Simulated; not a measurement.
# Sharvin conductance of Th2N3 (P-3m1)

Is Th2N3 (P-3m1) a good ballistic conductor?

Calculated with an electronic-structure code; plane-wave DFT, LDA, PAW files; ballistic transport by layer matching (Landauer), zero bias.

## (1) Set-up

It takes space group P-3m1 (No. 164, trigonal). The conventional cell has a = 3.913 Å, b = 3.913 Å, c = 6.153 Å, α = 90.00°, β = 90.00°, γ = 120.00°. Nearest to Th lie 7 N at 2.36 to 2.73 Å. Nearest to N lie 6 Th at 2.73 Å. Nearest to N lie 4 Th at 2.36 to 2.42 Å. Farther neighbours and most contacts between anions are not listed.

## (2) The bulk crystal

A single point of the primitive cell comes first: the pressure and the density of states show where the cell and the Fermi level stand.

input.yaml

```yaml
crystal:
  lattice:
    - [3.9134622127, 0.0, 0.0]
    - [-1.9567311064, 3.389157693, 0.0]
    - [0.0, 0.0, 6.15322]
  atoms:
    - { symbol: Th, position: [0.3333333333, 0.6666666667, 0.751283] }
    - { symbol: Th, position: [0.6666666667, 0.3333333333, 0.248717] }
    - { symbol: "N", position: [0.0, 0.0, 0.0] }
    - { symbol: "N", position: [0.3333333333, 0.6666666667, 0.358268] }
    - { symbol: "N", position: [0.6666666667, 0.3333333333, 0.641732] }
hamiltonian:
  xc: lda
scf:
  occupations: { method: fermi_dirac, width: 0.05 }
kpoints:
  mp_grid: { grid: [12, 12, 7] }
output:
  dos: { projected: false, e_range: [-8, 6], de: 0.05 }
  forces: true
  stress: true
```

Command:

```console
$ dft run input.yaml --threads 4 --pin off --max-ram 8192MiB --backend cpu --events-out ev --progress --plain --runs-dir out
```

Numbers of over 12 decimals in the logs are rounded to 6 here.

Log:

```text
Engine: dft, x86_64-unknown-linux-gnu
Pseudopotentials: kind: paw
Pseudopotential: Th, paw, valence charge 12, recommended cutoff 420 eV (normal), Th.paw
Pseudopotential: N, paw, valence charge 5, recommended cutoff 420 eV (normal), N.paw
Functional definition: SPW92
  exchange = slater_x
  correlation = pw_c
Crystal: 5 atoms, lattice volume = 81.612 Å³
Basis set: ecut = 420 eV, 1617 PW (Γ)
Bands: 25, of which v1, the nominal top of the filled ones, is band 20 counted from 1 (19 counted from 0)
Symmetry: 12 space group operations
Space group: P-3m1 (ITA 164), of the structure as read, at distance tolerance 4.3e-5 Å
k-points: 112 of 1008
Non-local potential: Th, projectors of the file, l = 0: 3, l = 1: 2, l = 2: 2, l = 3: 3
Non-local potential: N, projectors of the file, l = 0: 2, l = 1: 2, l = 2: 1
PAW form: soft (Blöchl's): semilocal exchange-correlation on the pseudo side does not see the compensation charge
PAW frozen core: Th, regenerated for the run's functional, and the local potential with it (the file was generated under x = pbe(κ = 0.804, μ = 0.219515), c = pbe(β = 0.066725))
PAW frozen core: N, regenerated for the run's functional, and the local potential with it (the file was generated under x = pbe(κ = 0.804, μ = 0.219515), c = pbe(β = 0.066725))
PAW one-centre angular grid: Th, 590 points (default); XC on 64 Gauss nodes
PAW one-centre angular grid: N, 110 points (default); XC on 64 Gauss nodes
Initial density: superposition of atomic densities (neutral atoms: chi_scale 0, normalization atom), corrected by the library's trained network
Initial wavefunctions: pseudopotential atomic-orbital guess
Functional: x = slater, c = lda
SCF iter   1: F=—  HF=-26873.652535 eV  |F-HF|=—  |Δ(HF+E_count)|=         —  Δρ=1.63e-2  dr2=2.52e-1  ethr=1.77e-3  ⟨swp⟩=5.1  Hψ=12739  notcnv=0
preconditioner: auto → Kerker (q_TF=auto, 2.412 Å⁻¹)  [metal: Δε(μ)=0.002 eV  Ē_g=11.378 eV  σ=0.050 eV  W_gap=0.01  n_scr=22 (ndim 8)  ℏωp=24.3 eV  f_vac=0.002  D(μ)=3.60/eV (n_scr^D=34)]
SCF iter   2: F=—  HF=-26873.599214 eV  |F-HF|=—  |Δ(HF+E_count)|=   5.33e-2  Δρ=5.34e-3  dr2=1.66e-2  ethr=6.47e-4  ⟨swp⟩=3.0  Hψ=5525  notcnv=0  defer=112
SCF iter   3: F=—  HF=-26873.595332 eV  |F-HF|=—  |Δ(HF+E_count)|=   3.88e-3  Δρ=2.31e-3  dr2=3.98e-3  ethr=4.27e-5  ⟨swp⟩=2.9  Hψ=4161  notcnv=0  defer=112
SCF iter   4: F=—  HF=-26873.594305 eV  |F-HF|=—  |Δ(HF+E_count)|=   1.03e-3  Δρ=4.54e-4  dr2=3.03e-4  ethr=1.02e-5  ⟨swp⟩=2.7  Hψ=4341  notcnv=0  defer=112
SCF iter   5: F=—  HF=-26873.594247 eV  |F-HF|=—  |Δ(HF+E_count)|=   5.83e-5  Δρ=1.48e-4  dr2=5.51e-5  ethr=7.76e-7  ⟨swp⟩=2.0  Hψ=4418  notcnv=0  defer=112
SCF iter   6: F=—  HF=-26873.594239 eV  |F-HF|=—  |Δ(HF+E_count)|=   7.68e-6  Δρ=5.12e-5  dr2=4.80e-6  ethr=1.41e-7  ⟨swp⟩=2.0  Hψ=4331  notcnv=0  defer=112
SCF iter   7: F=—  HF=-26873.594239 eV  |F-HF|=—  |Δ(HF+E_count)|=   4.28e-7  Δρ=1.11e-5  dr2=2.55e-7  ethr=1.23e-8  ⟨swp⟩=2.9  Hψ=4906  notcnv=0  defer=112
SCF iter   8: F=-26873.594239 eV  HF=-26873.594239 eV  |F-HF|=3.14e-9  |Δ(HF+E_count)|=   1.54e-8  Δρ=2.76e-6  dr2=9.31e-9  ethr=2.56e-10  ⟨swp⟩=12.1  Hψ=13386  notcnv=0
SCF 1 converged in 8 iterations: F = -26873.594239 eV  dr2 = 9.31e-9
  greatest PAW one-centre occupation: 0.981 electrons in one spin orbital (limit 2), on the Th atom at site 1 (counted from 0), in its partial waves of l = 0
SCF converged after 8 iterations
Free energy (F): -26873.594239 eV
Harris-Foulkes:  -26873.594239 eV  (|F-HF|=3.14e-9)
Internal energy: -26873.561295 eV  (E = F + TS)
E sigma→0 (E₀):  -26873.577767 eV
Entropy (-TS):   -0.032943 eV (-6.589 meV/atom)
Fermi energy:    12.691197 eV
--- Per-component energies (eV) ---
  E_band       = 63.731450
  E_kinetic    = 840.768224
  E_local      = -1143.577033  (includes V_loc(G=0)·N_el)
  E_nonlocal   = 465.395338
  E_hartree    = 322.308510
  E_xc         = -952.088171
  E_vxc        = -586.977303  (∫ρ·V_xc dr)
  E_paw        = -23733.101470  (= ΣΔE_a)
  E_vpaw       = -156.494856  (= ΣTr[D̂ρ^β])
  E_aug_tail   = 0.000259  (compensation charges beyond the density's cutoff)
  E_ewald      = -2673.988843
  E_core_change = 0.721890  (= ΣΔE_core)
  E_smearing   = -0.032943  (= −TS)
  E_closure    = 0.000000  (closes the sum)
  Σ components = -26873.594239   (vs F -26873.594239, Δ=0.00e0)
--- Forces (eV/Å), atoms counted from 1 ---
  atom   1  Th     0.00000000    -0.00000000    -0.22500203
  atom   2  Th    -0.00000000     0.00000000     0.22500203
  atom   3  N     -0.00000000     0.00000000     0.00000000
  atom   4  N     -0.00000000     0.00000000     0.03919519
  atom   5  N      0.00000000    -0.00000000    -0.03919519
  max |Σ_I F_I| component: 7.86e-17 eV/Å
--- Stress (GPa, compression-positive) ---
       -8.141437       0.000000      -0.000000
        0.000000      -8.141437       0.000000
       -0.000000       0.000000      -8.045507
  P = ⅓ Tr σ = -8.1095 GPa (-81.095 kbar)
--- Band table (eV; the first three rows and the last of 112) ---
  k-point 0: bands = [... 16 lower, 10.3777, 12.1243, 12.1243, 12.6808, 15.3821, 15.8220, 15.8220, 16.9847, ... 1 higher]
  k-point 1: bands = [... 16 lower, 10.7225, 12.1499, 12.1499, 12.5255, 15.4298, 15.8670, 15.8670, 16.9982, ... 1 higher]
  k-point 2: bands = [... 16 lower, 11.0581, 12.1413, 12.2154, 12.2154, 15.5891, 15.9669, 15.9669, 16.8839, ... 1 higher]
  k-point 111: bands = [... 16 lower, 11.9904, 12.4871, 12.4871, 12.9009, 15.7285, 16.4034, 16.4916, 16.4916, ... 1 higher]
```

Wall time 8.5 s (4 threads of Intel Xeon Platinum 8488C (Sapphire Rapids), shared host); peak memory 0.63 GiB; 12 s of CPU time.

Reading the cycles: dr2 is the Hartree energy of the density residual (eV), the measure of convergence; HF is the Harris–Foulkes estimate of the energy, which meets the free energy F at convergence.

This run has no spin polarisation although its electron count is odd.

This step gave:

```yaml
free_energy: -26873.5942 eV
energy_at_zero_smearing: -26873.5778 eV
fermi_energy: 12.69 eV
pressure: -8.109 GPa
```

The density of states has structure finer than the step of the table below, so its rows give means over 0.25 eV, whole bins alone (the curve runs from -8 to 3.4 eV). Peaks (eV: height): -3.150: 5.77, -2.400: 7.70, -1.650: 5.43, -0.550: 8.30, -0.150: 7.15, 2.800: 3.98.

Cut short of the highest computed levels, where the bands run out. The density of states by energy, zero at the Fermi level; means over each step:

```csv
energy (eV),density of states (states/eV a cell)
-4.50,0
-4.25,0.00101
-4.00,0.250
-3.75,0.644
-3.50,1.14
-3.25,3.04
-3.00,3.14
-2.75,3.61
-2.50,6.56
-2.25,6.36
-2.00,5.09
-1.75,4.81
-1.50,4.01
-1.25,4.14
-1.00,4.49
-0.75,5.89
-0.50,6.88
-0.25,5.72
0.00,4.06
0.25,2.19
0.50,0.00809
0.75,0
1.00,0
1.25,0
1.50,0
1.75,0
2.00,0
2.25,0.00214
2.50,0.798
2.75,3.17
3.00,2.96
3.25,3.84
```

The pressure of -8.1 GPa shows that this functional would shrink the cell, by an amount that the stiffness sets; the lattice is kept as given.

## (3) Current along the normal of (001)

The cell is set up so that its first two vectors span the (001) plane. A perfect crystal passes every channel, so the count of right-moving states at the Fermi level is the result. The mesh across the current, 22×22, is finer than the density's, because channels open and close sharply across the zone. Energies from -0.27 to 0.27 eV in steps of 0.036 eV cover the slope of the Fermi function at 300 K, so the program can form a conductance.

System of this step: Th2N3. Symmetry: P-3m1, No. 164, trigonal system. The conventional cell has a = 3.913 Å, b = 3.913 Å, c = 6.153 Å, α = 90.00°, β = 90.00°, γ = 120.00°. Nearest to N lie 6 Th at 2.73 Å. Nearest to Th lie 7 N at 2.36 to 2.73 Å. Nearest to N lie 4 Th at 2.36 to 2.42 Å. built on the (0 0 1) plane. Farther neighbours and most contacts between anions are not listed.

input.yaml

```yaml
crystal:
  lattice:
    - [3.9134622127, 0.0, 0.0]
    - [-1.9567311064, 3.389157693, 0.0]
    - [0.0, 0.0, 6.15322]
  atoms:
    - { symbol: "N", position: [0.0, 0.0, 0.0] }
    - { symbol: Th, position: [0.3333333333, 0.6666666667, 0.248717] }
    - { symbol: "N", position: [0.6666666667, 0.3333333333, 0.358268] }
    - { symbol: "N", position: [0.3333333333, 0.6666666667, 0.641732] }
    - { symbol: Th, position: [0.6666666667, 0.3333333333, 0.751283] }
hamiltonian:
  xc: lda
scf:
  occupations: { method: fermi_dirac, width: 0.05 }
kpoints:
  mp_grid: { grid: [12, 12, 7] }
output:
  transmission:
    leads: [[0, 0]]
    kmesh: [22, 22]
    e_range: [-0.27, 0.27]
    de: 0.036
```

Log:

```text
[...]
Crystal: 5 atoms, lattice volume = 81.612 Å³
Basis set: ecut = 420 eV, 1617 PW (Γ)
Bands: 25, of which v1, the nominal top of the filled ones, is band 20 counted from 1 (19 counted from 0)
Symmetry: 12 space group operations
[...]
k-points: 112 of 1008
[...]
SCF iter   1: F=—  HF=-26873.652504 eV  |F-HF|=—  |Δ(HF+E_count)|=         —  Δρ=1.63e-2  dr2=2.52e-1  ethr=1.77e-3  ⟨swp⟩=5.1  Hψ=12741  notcnv=0
[...]
SCF iter   8: F=-26873.594239 eV  HF=-26873.594239 eV  |F-HF|=3.41e-9  |Δ(HF+E_count)|=   1.58e-8  Δρ=2.76e-6  dr2=9.67e-9  ethr=2.56e-10  ⟨swp⟩=9.9  Hψ=8933  notcnv=0
SCF 1 converged in 8 iterations: F = -26873.594239 eV  dr2 = 9.67e-9
[...]
transmission: 72 of 624 steps passed
transmission: 132 of 624 steps passed
[...]
transmission: 624 of 624 steps passed
SCF converged after 8 iterations
Free energy (F): -26873.594239 eV
[...]
Internal energy: -26873.561295 eV  (E = F + TS)
E sigma→0 (E₀):  -26873.577767 eV
Entropy (-TS):   -0.032943 eV (-6.589 meV/atom)
Fermi energy:    12.691197 eV
[...]
--- Band table (eV; the first three rows and the last of 112) ---
  k-point 0: bands = [... 16 lower, 10.3777, 12.1243, 12.1243, 12.6808, 15.3821, 15.8220, 15.8220, 16.9847, ... 1 higher]
  k-point 1: bands = [... 16 lower, 10.7225, 12.1499, 12.1499, 12.5255, 15.4298, 15.8670, 15.8670, 16.9982, ... 1 higher]
  k-point 2: bands = [... 16 lower, 11.0581, 12.1413, 12.2154, 12.2154, 15.5891, 15.9669, 15.9669, 16.8839, ... 1 higher]
  k-point 111: bands = [... 16 lower, 11.9904, 12.4871, 12.4871, 12.9009, 15.7285, 16.4034, 16.4916, 16.4916, ... 1 higher]
--- Transmission ---
  basis      : 121 plane waves across, 12 finite elements along
  points     : 52, standing for a mesh of 22 x 22
  filling    : by the input's occupations and mesh, since the crystals that have channels conduct as metals do. If one of these is a semiconductor, that mesh has misplaced its level
  energies   : 16 from -0.270000 to 0.270000 eV about the Fermi level, 0.036000 eV apart; the leads are filled to 0.000000 eV, and channels, transmission and decay are at 0.018000 eV
  crystal 0  : N3Th2, at the sites [0, 0], period 6.1532 Å: whole cells are its period
    offset         : up to 0.0000 Å between an atom of the period and one for which it stands
    filled         : 7.6 meV over the level at which it is neutral
    channels       : 7.376033e-1 a spin
    conductance    : 4.6425e14 S/m² at 300 K; may be off by some 0.0 % by where its bands' edges are placed, 5.0 % from the k-mesh, 1.5 % from the distance to neutral
    slowest decay  : 0.0241 /Å at (0.3636, 0.2273)
```

Elapsed: 1.8 min, on 4 threads; peak memory 0.63 GiB; 3.9 min of CPU time.

This step gave:

| Property | Result |
| --- | --- |
| cell area | 13.26 Å² |
| ballistic conductance of the lead | 4.64e14 S/m² |
| estimated errors of the lead's conductance | 0, 5, 1.5 % (band edges, k-mesh, distance from neutral) |
| lead conductance per cell | 0.7947 G₀ |

Per spin. The open channels, zone mean, lead by energy, zero at the Fermi level:

```csv
energy (eV),"open channels, zone mean, lead"
-0.270,0.975
-0.234,0.926
-0.198,1.02
-0.162,1.14
-0.126,1.05
-0.090,0.926
-0.054,0.888
-0.018,0.814
0.018,0.738
0.054,0.725
0.090,0.638
0.126,0.576
0.162,0.539
0.198,0.477
0.234,0.428
0.270,0.217
```

Open channels over k1 and k2. At -0.0180 eV from the Fermi level (the log's summary may quote the solved energy on the other side of it).

Ten even steps from '0' (0.00) to '9' (2.00):
```
5555555555555995000599
5555555555555595500559
5555555555555555500055
5555555555555555000000
0555555555555555000000
0555555555555555500550
5555555500055555555555
5555555000000555555599
5555555000000055555559
5555555000000005555555
5555555500050005555555
5555555500000000555555
5955555550000000555555
5995555555000000555555
5555555555550005555555
0055005555555555555555
0000000555555555555555
5000000555555555555555
5550005555555555555555
5955005595555555555555
5995000599555555555555
5555500555555555005555
```
Columns: k1 (b1) from -0.5 to 0.455; rows upwards: k2 (b2) from -0.5 to 0.455.

K parallel (0, 0); listed up to 1.5 Å⁻¹. The Im kz of the slowest decaying states by energy, zero at the Fermi level:

```csv
energy (eV),decay 1 (Å⁻¹),decay 2 (Å⁻¹),decay 3 (Å⁻¹),decay 4 (Å⁻¹)
-0.270,0.238,0.453,0.547,-
-0.234,0.260,0.452,0.551,-
-0.198,0.279,0.451,0.554,-
-0.162,0.295,0.450,0.557,-
-0.126,0.309,0.449,0.560,-
-0.090,0.321,0.448,0.562,-
-0.054,0.333,0.447,0.564,-
-0.018,0.343,0.445,0.566,-
0.018,0.0617,0.352,0.444,0.568
0.054,0.0914,0.361,0.443,0.570
0.090,0.113,0.369,0.442,0.571
0.126,0.131,0.376,0.440,0.573
0.162,0.146,0.383,0.439,0.574
0.198,0.160,0.389,0.437,0.575
0.234,0.172,0.395,0.435,0.575
0.270,0.184,0.401,0.434,0.576
```

The program's largest error estimate for it is 5 %, from the k-mesh.

By hand: G/A = G0 N/A = 7.748×10⁻⁵ S × 0.7947 / 13.26×10⁻²⁰ m² = 0.464×10¹⁵ S/m², with N the thermal mean of the channels per spin.

## (4) Current along the normal of (100)

The cell is set up so that its first two vectors span the (100) plane. A perfect crystal passes every channel, so the count of right-moving states at the Fermi level is the result.

System of this step: Th2N3. The structure is trigonal, space group P-3m1 (No. 164). The conventional cell has a = 3.913 Å, b = 3.913 Å, c = 6.153 Å, α = 90.00°, β = 90.00°, γ = 120.00°. Nearest to N lie 6 Th at 2.73 Å. Nearest to Th lie 7 N at 2.36 to 2.73 Å. N has 4 Th at 2.36 to 2.42 Å nearest. built on the (1 0 0) plane. Farther neighbours and most contacts between anions are not listed.

input.yaml

```yaml
crystal:
  lattice:
    - [3.9134622127, 0.0, 0.0]
    - [0.0, 6.15322, 0.0]
    - [0.0, 0.0, 6.778315386]
  atoms:
    - { symbol: "N", position: [0.0, 0.0, 0.0] }
    - { symbol: Th, position: [0.5, 0.248717, 0.1666666667] }
    - { symbol: "N", position: [0.5, 0.641732, 0.1666666667] }
    - { symbol: "N", position: [0.0, 0.358268, 0.3333333333] }
    - { symbol: Th, position: [0.0, 0.751283, 0.3333333333] }
    - { symbol: "N", position: [0.5, 0.0, 0.5] }
    - { symbol: Th, position: [0.0, 0.248717, 0.6666666667] }
    - { symbol: "N", position: [0.0, 0.641732, 0.6666666667] }
    - { symbol: "N", position: [0.5, 0.358268, 0.8333333333] }
    - { symbol: Th, position: [0.5, 0.751283, 0.8333333333] }
hamiltonian:
  xc: lda
scf:
  occupations: { method: fermi_dirac, width: 0.05 }
kpoints:
  mp_grid: { grid: [10, 7, 6] }
output:
  transmission:
    leads: [[0, 0]]
    kmesh: [18, 12]
    e_range: [-0.27, 0.27]
    de: 0.036
```

Log:

```text
[...]
Crystal: 10 atoms, lattice volume = 163.225 Å³
Basis set: ecut = 420 eV, 3207 PW (Γ)
Bands: 49, of which v1, the nominal top of the filled ones, is band 39 counted from 1 (38 counted from 0)
Symmetry: 8 space group operations
[...]
k-points: 132 of 420
[...]
SCF iter   1: F=—  HF=-53747.304560 eV  |F-HF|=—  |Δ(HF+E_count)|=         —  Δρ=1.63e-2  dr2=5.04e-1  ethr=1.77e-3  ⟨swp⟩=5.1  Hψ=27105  notcnv=0  defer=175
[...]
SCF iter   8: F=-53747.188795 eV  HF=-53747.188795 eV  |F-HF|=6.80e-9  |Δ(HF+E_count)|=   2.73e-8  Δρ=2.84e-6  dr2=1.96e-8  ethr=1.28e-10  ⟨swp⟩=13.6  Hψ=22706  notcnv=0
SCF 1 converged in 8 iterations: F = -53747.188795 eV  dr2 = 1.96e-8
[...]
transmission: 112 of 1120 steps passed
transmission: 224 of 1120 steps passed
[...]
transmission: 1120 of 1120 steps passed
SCF converged after 8 iterations
Free energy (F): -53747.188795 eV
[...]
Internal energy: -53747.122904 eV  (E = F + TS)
E sigma→0 (E₀):  -53747.155849 eV
Entropy (-TS):   -0.065891 eV (-6.589 meV/atom)
Fermi energy:    12.691771 eV
[...]
--- Band table (eV; the first three rows and the last of 132) ---
  k-point 0: bands = [... 35 lower, 12.1387, 12.2355, 12.3080, 12.5132, 12.6810, 15.0662, 15.3824, 15.8216, ... 6 higher]
  k-point 1: bands = [... 35 lower, 12.0978, 12.1226, 12.4285, 12.4589, 12.6127, 15.1326, 15.4770, 15.8832, ... 6 higher]
  k-point 2: bands = [... 35 lower, 11.8718, 12.1496, 12.3797, 12.4527, 12.5085, 15.2802, 15.5574, 15.9579, ... 6 higher]
  k-point 131: bands = [... 35 lower, 12.2607, 12.5437, 12.5437, 12.9409, 12.9409, 15.8099, 15.8099, 16.1158, ... 6 higher]
--- Transmission ---
  basis      : 217 plane waves across, 16 finite elements along
  points     : 70, standing for a mesh of 18 x 12
[...]
crystal 0  : Th4N6, at the sites [0, 0], period 6.7783 Å: whole cells are its period
[...]
filled         : 8.0 meV over the level at which it is neutral
    channels       : 8.842593e-1 a spin
[...]
slowest decay  : 0.0269 /Å at (0.0000, 0.2500)
```

The job ended after 15 min (4 threads; peak memory 1.3 GiB).

Numbers from this step:

```yaml
free_energy: -53747.1888 eV
energy_at_zero_smearing: -53747.1558 eV
cell_area: 24.08 Å²
ballistic_conductance_of_the_lead: 3.28e14 S/m²
estimated_errors_of_the_lead_s_conductance: 0, 11.7, 2.7 % (band edges, k-mesh, distance from neutral)
lead_conductance_per_cell: 1.019 G₀
```

Per spin. Open channels, zone mean, lead against energy, zero at the Fermi level:

```csv
energy (eV),"open channels, zone mean, lead"
-0.270,1.56
-0.234,1.56
-0.198,1.92
-0.162,1.81
-0.126,1.69
-0.090,1.44
-0.054,1.20
-0.018,1.04
0.018,0.884
0.054,0.940
0.090,0.810
0.126,0.718
0.162,0.708
0.198,0.810
0.234,0.690
0.270,0.458
```

Open channels over k1 and k2. At -0.0180 eV from the Fermi level (the log's summary may quote the solved energy on the other side of it).

Ten even steps from '_' (0.00) to '@' (2.00):
```
__@@@@____++@@@@++++++@@@@++____@@@@
__++____++++++++++++++++++++++____++
@@@@++@@@@@@++++@@++@@++++@@@@@@++@@
@@++++++++++++++__++__++++++++++++++
@@++++++++++++__________++++++++++++
@@++++++++++++____++____++++++++++++
@@++++++++++++__________++++++++++++
@@++++++++++++++__++__++++++++++++++
@@@@++@@@@@@++++@@++@@++++@@@@@@++@@
__++____++++++++++++++++++++++____++
__@@@@____++@@@@++++++@@@@++____@@@@
__@@@@____++@@@@++++++@@@@++____@@@@
```
Columns: k1 (b1) from -0.5 to 0.444; rows upwards: k2 (b2) from -0.5 to 0.417.

(Part 1 of 2 ends here.)

[Logs are printed without paths, hosts, clocks, repeated set-up lines and the standing remarks that a program may print on its own settings, such as how far it seeks lower states.]

[Hosts, paths, dates, database ids (printed as entryN), source tags and the programs' standing remarks are cut or masked in the printed files.]
